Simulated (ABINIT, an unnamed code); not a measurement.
# How the form of the self-energy moves the gap of TlBr (Fm-3m), part 2 of 2

Wanted: the gap of TlBr (Fm-3m) under several approximations, with cost.

ABINIT 10.8.3; LDA and many-body steps on it, plane waves. Known limits of the many-body steps: not at the basis limit; exchange with frozen shells missing; no spin-orbit coupling.

So far. Step 5 (G0W0, von der Linden-Horsch plasmon pole): Against G0W0 in ABINIT (4×4×4 mesh, 100 bands, screening to 141.5 eV, Godby-Needs plasmon pole), the gap moves by +0.052 eV. Step 6 (G0W0, Hybertsen-Louie plasmon pole): Against G0W0 in ABINIT (4×4×4 mesh, 100 bands, screening to 141.5 eV, Godby-Needs plasmon pole), the gap moves by +0.061 eV.

### Step 7. One-shot COHSEX

This step: one-shot COHSEX on LDA, plane waves, norm-conserving pseudopotentials.

run.abi

```
acell 3*1.0 Angstrom
rprim 
  0.000000000000 3.342041763500 3.342041763500
  3.342041763500 -0.000000000000 3.342041763500
  3.342041763500 3.342041763500 0.000000000000
ntypat 2
znucl 81 35
natom 2
typat 1 2
xred 
  0.000000000000 0.000000000000 0.000000000000
  0.500000000000 0.500000000000 0.500000000000
pp_dirpath "pseudos"
pseudos "Tl.upf, Br.upf"
ecut 27
ngkpt 4 4 4
nshiftk 1
shiftk 0 0 0
kptopt 1
chksymbreak 0
istwfk *1
occopt 1
irdwfk 1
optdriver 4
nband 100
gwcalctyp 7
ecutsigx 27
symsigma 1
nkptgw 2
kptgw 
  0.5000000000 0.0000000000 0.0000000000
  0.0000000000 0.0000000000 0.0000000000
bdgw 
  8 13
  8 13
ecuteps 5.2
irdscr 1
indata_prefix "in"
outdata_prefix "out"
tmpdata_prefix "tmp"
```

The run is started by

```
$ OMP_NUM_THREADS=1 mpirun -n 4 abinit run.abi > log
```

What it wrote:

```text
.Version 10.8.3 of ABINIT. v10.8.2 released Aug 2026.

 Symmetries : space group Fm -3 m (#225); Bravais cF (face-center cubic)
[... echo of the input left out ...]
== DATASET  1 ==================================================================
-   mpi_nproc: 4, omp_nthreads: 1 (-1 if OMP is not activated)

--- !DatasetInfo
iteration_state: {dtset: 1, }
dimensions: {natom: 2, nkpt: 8, mband: 100, nsppol: 1, nspinor: 1, nspden: 1, mpw: 3389, }
cutoff_energies: {ecut:  27.0, pawecutdg:  -1.0, }
[...]
Band     E0 <VxcDFT>   SigX SigC(E0)      Z dSigC/dE  Sig(E)    E-E0       E
[...]
12   6.931 -10.130  -6.056  -4.087   1.000   0.000 -10.143  -0.013   6.918
       13   6.931 -10.130  -6.056  -4.087   1.000   0.000 -10.143  -0.013   6.918

== END DATASET(S) ==============================================================
================================================================================

 -outvars: echo values of variables after computation  --------
           etotal      0.0000000000E+00
            nband         100
             nkpt           8
          spgroup         225
 [... the other variables as echoed above ...]

 Calculation completed.
```

This step gave:

- quasiparticle gap on the points computed: 4.67 eV
- starting gap on the mesh: 1.960 eV
- k of the valence top: 0.5, 0, 0
- k of the conduction bottom: 0.5, 0, 0
- least direct quasiparticle gap on the computed points: 4.67 eV

Against G0W0 in ABINIT (4×4×4 mesh, 100 bands, screening to 141.5 eV, Godby-Needs plasmon pole), the gap moves by +1.379 eV.

### Step 8. One-shot Hartree-Fock

This step: one-shot Hartree-Fock on LDA, plane waves, norm-conserving pseudopotentials.

Changes to run.abi since step 7:

```diff
@@ -24,4 +24,4 @@
 optdriver 4
-nband 100
-gwcalctyp 7
+nband 14
+gwcalctyp 5
 ecutsigx 27
@@ -35,4 +35,4 @@
   8 13
-ecuteps 5.2
-irdscr 1
+ixc_sigma 40
+fftgw 31
 indata_prefix "in"
```

What it wrote:

```text
.Version 10.8.3 of ABINIT. v10.8.2 released Aug 2026.

 Symmetries : space group Fm -3 m (#225); Bravais cF (face-center cubic)
[... echo of the input left out ...]
== DATASET  1 ==================================================================
-   mpi_nproc: 4, omp_nthreads: 1 (-1 if OMP is not activated)

--- !DatasetInfo
iteration_state: {dtset: 1, }
dimensions: {natom: 2, nkpt: 8, mband: 14, nsppol: 1, nspinor: 1, nspden: 1, mpw: 3389, }
cutoff_energies: {ecut:  27.0, pawecutdg:  -1.0, }
[...]
Band     E0 <VxcDFT>   SigX SigC(E0)      Z dSigC/dE  Sig(E)    E-E0       E
[...]
12   6.931 -10.130  -6.056   0.000   1.000   0.000  -6.056   4.074  11.005
       13   6.931 -10.130  -6.056   0.000   1.000   0.000  -6.056   4.074  11.005

== END DATASET(S) ==============================================================
================================================================================

 -outvars: echo values of variables after computation  --------
           etotal      0.0000000000E+00
            nband          14
             nkpt           8
          spgroup         225
 [... the other variables as echoed above ...]

 Calculation completed.
```

Numbers from this step:

```
quasiparticle gap on the points computed              : 7.654 eV
starting gap on the mesh                              : 1.960 eV
k of the valence top                                  : 0.5, 0, 0
k of the conduction bottom                            : 0.5, 0, 0
least direct quasiparticle gap on the computed points : 7.654 eV
```

Against G0W0 in ABINIT (4×4×4 mesh, 100 bands, screening to 141.5 eV, Godby-Needs plasmon pole), the gap moves by +4.363 eV.

### Step 9. Screening, 4×4×4 mesh, 100 bands, screening to 141.5 eV

This step: RPA screening on LDA, plane waves, norm-conserving pseudopotentials.

Changes to run.abi since step 8:

```diff
@@ -23,16 +23,14 @@
 irdwfk 1
-optdriver 4
-nband 14
-gwcalctyp 5
-ecutsigx 27
-symsigma 1
-nkptgw 2
-kptgw 
-  0.5000000000 0.0000000000 0.0000000000
-  0.0000000000 0.0000000000 0.0000000000
-bdgw 
-  8 13
-  8 13
-ixc_sigma 40
-fftgw 31
+optdriver 3
+nband 100
+ecuteps 5.2
+inclvkb 2
+awtr 1
+symchi 1
+gwcalctyp 2
+nfreqre 16
+freqremax 40 eV
+nfreqim 8
+spmeth 1
+nomegasf 120
 indata_prefix "in"
```

What it wrote:

```text
.Version 10.8.3 of ABINIT. v10.8.2 released Aug 2026.

 Symmetries : space group Fm -3 m (#225); Bravais cF (face-center cubic)
[... echo of the input left out ...]
== DATASET  1 ==================================================================
-   mpi_nproc: 4, omp_nthreads: 1 (-1 if OMP is not activated)

--- !DatasetInfo
iteration_state: {dtset: 1, }
dimensions: {natom: 2, nkpt: 8, mband: 100, nsppol: 1, nspinor: 1, nspden: 1, mpw: 3389, }
cutoff_energies: {ecut:  27.0, pawecutdg:  -1.0, }
electrons: {nelect:   2.00000000E+01, charge:   0.00000000E+00, occopt:   1.00000000E+00, tsmear:   1.00000000E-02, }

 SCREENING: Calculation of the susceptibility and dielectric matrices

 Based on a program developped by R.W. Godby, V. Olevano, G. Onida, and L. Reining.
 Incorporated in ABINIT by V. Olevano, G.-M. Rignanese, and M. Torrent.
.Using double precision arithmetic ; gwpc =  8

[... cell and pseudopotentials left out ...]
--------------------------------------------------------------------------------

 ==== K-mesh for the wavefunctions ====
 Number of points in the irreducible wedge :     8
[... list of points left out ...]
 Together with 48 symmetry operations and time-reversal symmetry
 yields    64 points in the full Brillouin Zone.

 ==== Q-mesh for the screening function ====
 Number of points in the irreducible wedge :     8
[... list of points left out ...]
 Together with 48 symmetry operations and time-reversal symmetry
 yields    64 points in the full Brillouin Zone.

 setmesh: FFT mesh size selected  =    30x   30x   30
          total number of points  =        27000

 vcoul_init : cutoff-mode = AUXILIARY_FUNCTION
 q-points for optical limit:   1
     1)      0.000010    0.000020    0.000030

- screening: taking advantage of time-reversal symmetry
- Maximum band index for partially occupied states nbvw = 10
- Remaining bands to be divided among processors   nbcw = 90
- Number of bands treated by each node ~22

 Number of electrons calculated from density =   20.0000; Expected =   20.0000
 average of density, n =  0.039698
 r_s =    1.8185
 omega_plasma =   19.2194 [eV]

 calculating chi0 at frequencies [eV] :
  1    0.000000E+00    0.000000E+00
  2    2.666667E+00    0.000000E+00
  3    5.333333E+00    0.000000E+00
[...]
23    0.000000E+00    4.894843E+01
 24    0.000000E+00    6.891992E+01

--------------------------------------------------------------------------------
  q-point number  1        q = ( 0.000000, 0.000000, 0.000000) [r.l.u.]
--------------------------------------------------------------------------------
[... chi0 elements left out ...]
  [... further frequencies ...]

 No. of calculated frequencies >  15, stop printing
 For q-point:  0.000010 0.000020 0.000030
  dielectric constant =   5.2131
  dielectric constant without local fields =   6.3245

  Average fulfillment of the sum rule on Im[epsilon] for q-point    1 :     87.35  [%]
[... wings left out ...]
  q-point number  2        q = ( 0.250000, 0.000000, 0.000000) [r.l.u.]
--------------------------------------------------------------------------------
[... chi0 elements left out ...]
  [... further frequencies ...]

 No. of calculated frequencies >  15, stop printing
  Average fulfillment of the sum rule on Im[epsilon] for q-point    2 :    114.54  [%]

 [... 6 further q-points ...]
```

Numbers from this step:

* ε∞ with local fields, on this mesh, along the program's q direction: 5.213
* the same without local fields: 6.324
* plasma frequency: 19.22 eV
* plane waves in the screening matrix: 283

### Step 10. G0W0, contour deformation

This step: G0W0 on LDA, plane waves, norm-conserving pseudopotentials.

Changes to run.abi since step 9:

```diff
@@ -23,14 +23,16 @@
 irdwfk 1
-optdriver 3
+optdriver 4
 nband 100
+gwcalctyp 2
+ecutsigx 27
+symsigma 1
+nkptgw 2
+kptgw 
+  0.5000000000 0.0000000000 0.0000000000
+  0.0000000000 0.0000000000 0.0000000000
+bdgw 
+  8 13
+  8 13
 ecuteps 5.2
-inclvkb 2
-awtr 1
-symchi 1
-gwcalctyp 2
-nfreqre 16
-freqremax 40 eV
-nfreqim 8
-spmeth 1
-nomegasf 120
+irdscr 1
 indata_prefix "in"
```

What it wrote:

```text
.Version 10.8.3 of ABINIT. v10.8.2 released Aug 2026.

 Symmetries : space group Fm -3 m (#225); Bravais cF (face-center cubic)
[... echo of the input left out ...]
== DATASET  1 ==================================================================
-   mpi_nproc: 4, omp_nthreads: 1 (-1 if OMP is not activated)

--- !DatasetInfo
iteration_state: {dtset: 1, }
dimensions: {natom: 2, nkpt: 8, mband: 100, nsppol: 1, nspinor: 1, nspden: 1, mpw: 3389, }
cutoff_energies: {ecut:  27.0, pawecutdg:  -1.0, }
[...]
Band     E0 <VxcDFT>   SigX SigC(E0)      Z dSigC/dE  Sig(E)    E-E0       E
[...]
13   6.931 -10.130  -6.056  -3.243   0.733  -0.365  -9.521   0.609   7.540
       13   0.000   0.000   0.000  -0.038   0.000   0.000  -0.028  -0.028  -0.028

== END DATASET(S) ==============================================================
================================================================================

 -outvars: echo values of variables after computation  --------
           etotal      0.0000000000E+00
            nband         100
             nkpt           8
          spgroup         225
 [... the other variables as echoed above ...]

 Calculation completed.
```

Numbers from this step:

```yaml
g0w0_gap_on_the_points_computed: 3.338 eV
starting_gap_on_the_mesh: 1.960 eV
k_of_the_valence_top: 0.5, 0, 0
k_of_the_conduction_bottom: 0.5, 0, 0
least_direct_g0w0_gap_on_the_computed_points: 3.338 eV
```

Against G0W0 in ABINIT (4×4×4 mesh, 100 bands, screening to 141.5 eV, Godby-Needs plasmon pole), the gap moves by +0.047 eV.

### Step 11. The runs together

```tsv
run	mesh	bands	screening cutoff (eV)	DFT gap (eV)	gap on the mesh (eV)	direct (eV)	ε∞ used
G0W0, Godby-Needs plasmon pole	4×4×4	100	141.5	1.960	3.291	3.291	5.17
G0W0, von der Linden-Horsch plasmon pole	4×4×4	100	141.5	1.960	3.343	3.343	5.17
G0W0, Hybertsen-Louie plasmon pole	4×4×4	100	141.5	1.960	3.352	3.352	5.17
one-shot COHSEX	4×4×4	100	141.5	1.960	4.670	4.670	5.17
one-shot Hartree-Fock	4×4×4	-	-	1.960	7.654	7.654	-
G0W0, contour deformation	4×4×4	100	141.5	1.960	3.338	3.338	5.21
```

### Step 12. Summary of results

- G0W0, Godby-Needs plasmon pole: 3.291 eV
- G0W0, von der Linden-Horsch plasmon pole: 3.343 eV
- G0W0, Hybertsen-Louie plasmon pole: 3.352 eV
- one-shot COHSEX: 4.670 eV
- one-shot Hartree-Fock: 7.654 eV
- G0W0, contour deformation: 3.338 eV
- known limits: not at the basis limit; exchange with frozen shells missing; no spin-orbit coupling

**Reading.** G0W0, von der Linden-Horsch plasmon pole: +0.052 eV against G0W0, Godby-Needs plasmon pole. G0W0, Hybertsen-Louie plasmon pole: +0.061 eV against G0W0, Godby-Needs plasmon pole. One-shot COHSEX: +1.379 eV against G0W0, Godby-Needs plasmon pole. One-shot Hartree-Fock: +4.363 eV against G0W0, Godby-Needs plasmon pole. G0W0, contour deformation: +0.047 eV against G0W0, Godby-Needs plasmon pole. Bare exchange alone opens the gap to 7.65 eV; against G0W0, correlation takes back 4.36 eV. Static COHSEX lies above G0W0: it lacks the factor Z and overstates the Coulomb hole of the filled states. Bands and cutoff are finite, so the gap is not at the basis limit. The miss can reach some tenths of an eV and take either sign; the mesh is an error of its own. In the G0W0 runs levels were corrected at 2 k points alone, so a gap called «on the mesh» is the least over those, and an edge elsewhere would be missed. Where an edge is built on 6p states of lead, bismuth or thallium, scalar-relativistic gaps usually stand too wide, by a few tenths to over one eV. The norm-conserving file of at least one element keeps a d shell over frozen s and p shells of the same row. Exchange with those shells is missing from the self-energy, an error of 0.3 to 0.9 eV in cases checked, whose sign depends on which edge lies on those atoms. The many-body steps are scalar-relativistic: spin-orbit coupling is not in them.

[Paths, hosts, dates, memory and timing lines, banners, echoed tables and standing remarks are left out of the program output.]

[Logs are printed without paths, hosts, clocks, repeated set-up lines and the standing remarks that a program may print on its own settings, such as how far it seeks lower states.]

[Runs of the session that timed out or met a known fault of the program may be left out.]

[Hosts, paths, dates, database ids (printed as entryN), source tags and the programs' standing remarks are cut or masked in the printed files.]

[G0W0 gaps are taken among the corrected bands and points alone; a level outside them can change the order at an edge.]

[Where the unnamed code stands beside ABINIT at settings called matched, ABINIT's density can come from a denser mesh and the files from another edition; pairs whose starting gaps differed by over 0.03 eV were left out, so agreement reads better than it is.]
